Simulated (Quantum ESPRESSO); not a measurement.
# ZrO2 (Cubic zirconia): third-order response, part 2 of 2

Aim: Raman and infrared lines of ZrO2 (Cubic zirconia).

Quantum ESPRESSO 8.0 development, patched; DFT LDA, scalar-relativistic, plane waves, PseudoDojo norm-conserving pseudopotentials.

So far. Step 5 (Linear response at Γ): The acoustic modes at Γ come out as far as 1.3 cm⁻¹ from zero, where they should vanish, a small numerical error; the Born charges miss their sum rule by 1.6e-4 e, which is good. The relaxed cell has a = 5.024 Å (conventional setting).

The database entry behind the starting cell differs from later determinations by our own check (about 0.5 % short), so it need not match the best structure at ambient conditions.

### Step 6. Zone-centre analysis

A rigid shift of the crystal must cost nothing, but grids and finite bases break this; the acoustic sum rule is imposed before the matrix is diagonalised again. With Born charges the intensities follow, and the static dielectric tensor.

dynmat.in reads:

```
&INPUT
  fildyn = 'g.dyn'
  asr    = 'simple'
  fileig = 'dynmat.eig'
  lperm  = .true.
/
```

Started as:

```
$ dynmat.x -in dynmat.in > dynmat.out
```

What it wrote:

```text
[banner, memory and clock lines left out]
Program DYNMAT v.8.0dev

     Reading Dynamical Matrix from file g.dyn
     ...Force constants read
     ...epsilon and Z* read
     ...Raman cross sections read
     A direction for q was not specified:TO-LO splitting will be absent

     Polarizability (A^3 units)
     multiply by 0.386058 for Clausius-Mossotti correction (not under assume_isolated = 'mt')
        12.037970    0.000000    0.000000
         0.000000   12.037970   -0.000000
         0.000000   -0.000000   12.037970

     IR activities are in (D/A)^2/amu units
     Raman activities are in A^4/amu units
     multiply Raman by 0.022213 for Clausius-Mossotti correction (not under assume_isolated = 'mt')

# mode   [cm-1]    [THz]      IR          Raman   depol.fact
    1      0.00    0.0000    0.0000         0.0000    0.5929
    2      0.00    0.0000    0.0000         0.0000    0.3098
    3      0.00    0.0000    0.0000         0.0000    0.6722
    4    264.98    7.9440   32.1136         0.0000    0.7493
    5    264.98    7.9440   32.1136         0.0000    0.4692
    6    264.98    7.9440   32.1136         0.0000    0.4540
    7    582.81   17.4722    0.0000        33.2394    0.7500
    8    582.81   17.4722    0.0000        33.2394    0.7500
    9    582.81   17.4722    0.0000        33.2394    0.7500

Electronic dielectric permittivity tensor (relative, adimensional)
         5.770848    0.000000    0.000000
         0.000000    5.770848   -0.000000
         0.000000   -0.000000    5.770848

 ... with zone-center polar mode contributions
        36.534166   -0.000000    0.000000
        -0.000000   36.534166   -0.000000
         0.000000   -0.000000   36.534166

)
 **************************************************************************
```

The job ended after 0.7 s (1 thread of Intel Xeon at 2.70GHz, shared host).

Numbers from this step:

* lowest optical zone-centre mode: 265.0 cm⁻¹
* mean static dielectric constant: 36.53

Unit eigenvectors of the mass-weighted matrix after the sum rule; no LO-TO term. The modes at Γ (shares of kinetic energy by element, %):

```csv
mode,frequency (cm⁻¹),symmetry,Zr %,O %
1,0.0,acoustic,74,26
2,0.0,acoustic,74,26
3,0.0,acoustic,74,26
4,265.0,T1u,26,74
5,265.0,T1u,26,74
6,265.0,T1u,26,74
7,582.8,T2g,0,100
8,582.8,T2g,0,100
9,582.8,T2g,0,100
```

Displacements in mode 5 (265.0 cm⁻¹), the largest set to 1:
```
Zr1  0.09 -0.06 -0.35
O2  -0.27  0.17  1.00
O3  -0.27  0.17  1.00
```

Displacements in mode 8 (582.8 cm⁻¹), the largest set to 1:
```
Zr1  0.00  0.00  0.00
O2   0.88  1.00  0.00
O3  -0.88 -1.00  0.00
```

Degenerate modes summed, no LO-TO term. Lines of the infrared spectrum (strongest = 100):

```csv
position (cm⁻¹),lines merged,label,"IR intensity, relative"
265,3,T1u,100
583,3,T2g,0.0
```

Degenerate modes summed. Lines of the Raman spectrum (strongest = 100):

```csv
position (cm⁻¹),lines merged,label,"Raman activity, relative"
265,3,T1u,0.0
583,3,T2g,100
```

Static dielectric tensor (ions relaxed, fixed cell):

```
36.53  0.00  0.00
 0.00 36.53  0.00
 0.00  0.00 36.53
```

The rule moves no optical mode by more than 0.1 cm⁻¹.

### Step 7. Sum rules set otherwise: a sum rule for molecules or wires on a crystal

This rule also removes rotations, which suits molecules and not a crystal; it is tried to see the harm.

dynmat.in reads:

```
&INPUT
  fildyn = 'g.dyn'
  asr    = 'zero-dim'
  fileig = 'dynmat.eig'
  lperm  = .true.
/
```

Started as:

```
$ dynmat.x -in dynmat.in > dynmat.out
```

What it wrote:

```text
[banner, memory and clock lines left out]
Program DYNMAT v.8.0dev

     Reading Dynamical Matrix from file g.dyn
     ...Force constants read
     ...epsilon and Z* read
     ...Raman cross sections read
     Warning: this looks like a crystal, not a molecule in a box: use asr = 'crystal'
     The molecule is taken as linear (straight within 1e-3 of its length): two rotations are removed
     Acoustic Sum Rule: || Z*(ASR) - Z*(orig)|| =    1.599354E-04
     Acoustic Sum Rule: ||dyn(ASR) - dyn(orig)||=    4.582698E-01
     Message from routine dynmat:
     WARNING: the charges keep any dipole. Ignore the strengths of the modes set to zero; with q typed a rigid rotation may get a frequency
     A direction for q was not specified:TO-LO splitting will be absent

     Polarizability (A^3 units)
     multiply by 0.386058 for Clausius-Mossotti correction (not under assume_isolated = 'mt')
        12.037970    0.000000    0.000000
         0.000000   12.037970   -0.000000
         0.000000   -0.000000   12.037970

     IR activities are in (D/A)^2/amu units
     Raman activities are in A^4/amu units
     multiply Raman by 0.022213 for Clausius-Mossotti correction (not under assume_isolated = 'mt')

# mode   [cm-1]    [THz]      IR          Raman   depol.fact
    1     -0.00   -0.0000   22.0422         7.7044    0.7500
    2     -0.00   -0.0000   22.4071         7.8319    0.7500
    3     -0.00   -0.0000    0.3610         0.1262    0.7500
    4      0.00    0.0000    1.8189         0.6358    0.7500
    5      0.00    0.0000    1.3844         0.4839    0.7500
    6    264.98    7.9440   32.1136         0.0000    0.5999
    7    446.61   13.3889    8.1069        24.8484    0.7500
    8    446.61   13.3889    8.1069        24.8484    0.7500
    9    582.82   17.4724    0.0000        33.2394    0.7500

Electronic dielectric permittivity tensor (relative, adimensional)
         5.770848    0.000000    0.000000
         0.000000    5.770848   -0.000000
         0.000000   -0.000000    5.770848

 ... with zone-center polar mode contributions
        17.847916   -9.343131   -9.343131
        -9.343131   17.847916    9.343131
        -9.343131    9.343131   17.847916
```

It took 0.72 s on 1 thread.

The program raised no error, yet the settings are not those of a careful run.

The fault: a sum rule for molecules or wires on a crystal; 2 optical modes are projected out to zero frequency, as if they were rotations, and the static dielectric tensor is spoilt.

For a crystal the rule has to be 'simple' or 'crystal'.

Zone-centre frequencies as printed; negative means imaginary. Modes:

```csv
mode,frequency (cm⁻¹)
1,0
2,0
3,0
4,0
5,0
6,265
7,446.6
8,446.6
9,582.8
```

### Step 8. Sum rules set otherwise (asr crystal)

The rule can be imposed in more than one way; the choices should agree where the raw error is small.

dynmat.in reads:

```
&INPUT
  fildyn = 'g.dyn'
  asr    = 'crystal'
  fileig = 'dynmat.eig'
  lperm  = .true.
/
```

Started as:

```
$ dynmat.x -in dynmat.in > dynmat.out
```

What it wrote:

```text
[banner, memory and clock lines left out]
Program DYNMAT v.8.0dev

     Reading Dynamical Matrix from file g.dyn
     ...Force constants read
     ...epsilon and Z* read
     ...Raman cross sections read
     Acoustic Sum Rule: || Z*(ASR) - Z*(orig)|| =    1.599354E-04
     Acoustic Sum Rule: ||dyn(ASR) - dyn(orig)||=    2.038776E-05
     A direction for q was not specified:TO-LO splitting will be absent

     Polarizability (A^3 units)
     multiply by 0.386058 for Clausius-Mossotti correction (not under assume_isolated = 'mt')
        12.037970    0.000000    0.000000
         0.000000   12.037970   -0.000000
         0.000000   -0.000000   12.037970

     IR activities are in (D/A)^2/amu units
     Raman activities are in A^4/amu units
     multiply Raman by 0.022213 for Clausius-Mossotti correction (not under assume_isolated = 'mt')

# mode   [cm-1]    [THz]      IR          Raman   depol.fact
    1      0.00    0.0000    0.0000         0.0000    0.4341
    2      0.00    0.0000    0.0000         0.0000    0.5836
    3      0.00    0.0000    0.0000         0.0000    0.7496
    4    264.98    7.9440   32.1136         0.0000    0.6799
    5    264.98    7.9440   32.1136         0.0000    0.5186
    6    264.98    7.9440   32.1136         0.0000    0.3781
    7    582.82   17.4724    0.0000        33.2394    0.7500
    8    582.82   17.4724    0.0000        33.2394    0.7500
    9    582.82   17.4724    0.0000        33.2394    0.7500

Electronic dielectric permittivity tensor (relative, adimensional)
         5.770848    0.000000    0.000000
         0.000000    5.770848   -0.000000
         0.000000   -0.000000    5.770848

 ... with zone-center polar mode contributions
        36.534179   -0.000000    0.000000
        -0.000000   36.534179    0.000000
         0.000000    0.000000   36.534179
```

Run time: 0.71 s. Hardware: 1 thread.

Zone-centre frequencies as printed; negative means imaginary. Modes:

```csv
mode,frequency (cm⁻¹)
1,0
2,0
3,0
4,265
5,265
6,265
7,582.8
8,582.8
9,582.8
```

Against the first rule no mode moves by more than 0.1 cm⁻¹.

### Step 9. The LO-TO splitting (1 0 0)

A longitudinal polar mode sets up a macroscopic field that stiffens it; the term hangs on the direction from which q goes to zero.

dynmat.in reads:

```
&INPUT
  fildyn = 'g.dyn'
  asr    = 'simple'
  fileig = 'dynmat.eig'
  q(1)   = 1.0
  q(2)   = 0.0
  q(3)   = 0.0
/
```

Started as:

```
$ dynmat.x -in dynmat.in > dynmat.out
```

What it wrote:

```text
[banner, memory and clock lines left out]
Program DYNMAT v.8.0dev

     Reading Dynamical Matrix from file g.dyn
     ...Force constants read
     ...epsilon and Z* read
     ...Raman cross sections read

     Polarizability (A^3 units)
     multiply by 0.386058 for Clausius-Mossotti correction (not under assume_isolated = 'mt')
        12.037970    0.000000    0.000000
         0.000000   12.037970   -0.000000
         0.000000   -0.000000   12.037970

     IR activities are in (D/A)^2/amu units
     Raman activities are in A^4/amu units
     multiply Raman by 0.022213 for Clausius-Mossotti correction (not under assume_isolated = 'mt')

# mode   [cm-1]    [THz]      IR          Raman   depol.fact
    1     -0.00   -0.0000    0.0000         0.0000    0.5357
    2     -0.00   -0.0000    0.0000         0.0000    0.6865
    3      0.00    0.0000    0.0000         0.0000    0.4615
    4    264.98    7.9440   32.1136         0.0000    0.4083
    5    264.98    7.9440   32.1136         0.0000    0.5934
    6    582.81   17.4722    0.0000        33.2394    0.7500
    7    582.81   17.4722    0.0000        33.2394    0.7500
    8    582.81   17.4722    0.0000        33.2394    0.7500
    9    666.73   19.9881   32.1136         0.0000    0.7386

[end of the log left out, with the tail of the file of modes that dynmat.x writes under the same name]
```

Wall time 0.76 s (1 thread).

Read from the output:

| Item | Value |
| --- | --- |
| highest mode moved by the LO-TO term | 666.7 cm⁻¹ |

Zone-centre frequencies as printed; negative means imaginary. Modes:

```csv
mode,frequency (cm⁻¹)
1,0
2,0
3,0
4,265
5,265
6,582.8
7,582.8
8,582.8
9,666.7
```

The field moves one mode, from 265 to 667 cm⁻¹; the others stay.

### Step 10. Outcome

```json
{
  "space group after relaxation": "Fm-3m",
  "volume per atom": "10.6 Å³",
  "gap on the k-mesh": "3.36 eV",
  "highest optical zone-centre mode (no LO-TO term)": "582.8 cm⁻¹",
  "lowest optical zone-centre mode": "265.0 cm⁻¹",
  "highest mode moved by the LO-TO term": "666.7 cm⁻¹",
  "mean high-frequency dielectric constant": "5.77",
  "largest Born charge in size (third of the trace)": "5.74 e",
  "mean static dielectric constant": "36.5",
  "imaginary optical modes at the zone centre (no q mesh in this session)": "none"
}
```

In words: The largest Raman activity of ZrO2 (Cubic zirconia) lies at 583 cm⁻¹ and the strongest infrared line at 265 cm⁻¹ (transverse modes). At the LDA level the optical modes of ZrO2 (Cubic zirconia) at the zone centre (no LO-TO term) run from 265 to 583 cm⁻¹. Along the directions run, the highest mode that the macroscopic field moves lies at 667 cm⁻¹. Lattice motion raises the mean dielectric constant from 5.771 to 36.53. The Born charge of O is -2.871 e against a formal charge of -2: displacements drive charge along the bonds, a mark of mixed ionic and covalent bonding and of large LO-TO splittings. Of the 6 optical modes, 3 are infrared active alone and 3 are Raman active alone; inversion symmetry keeps the two sets apart. These are harmonic frequencies at zero temperature: anharmonic shifts and linewidths and thermal expansion are left out. The build is a development version in which the Raman tensors of release 7.5 are mended; dynmat.x leaves out the electro-optic term of LO lines.

[Host names and launcher messages were left out of these logs when they were recorded.]

[Logs are printed without paths, hosts, clocks, repeated set-up lines and the standing remarks that a program may print on its own settings, such as how far it seeks lower states.]

[Hosts, paths, dates, database ids (printed as entryN), source tags and the programs' standing remarks are cut or masked in the printed files.]
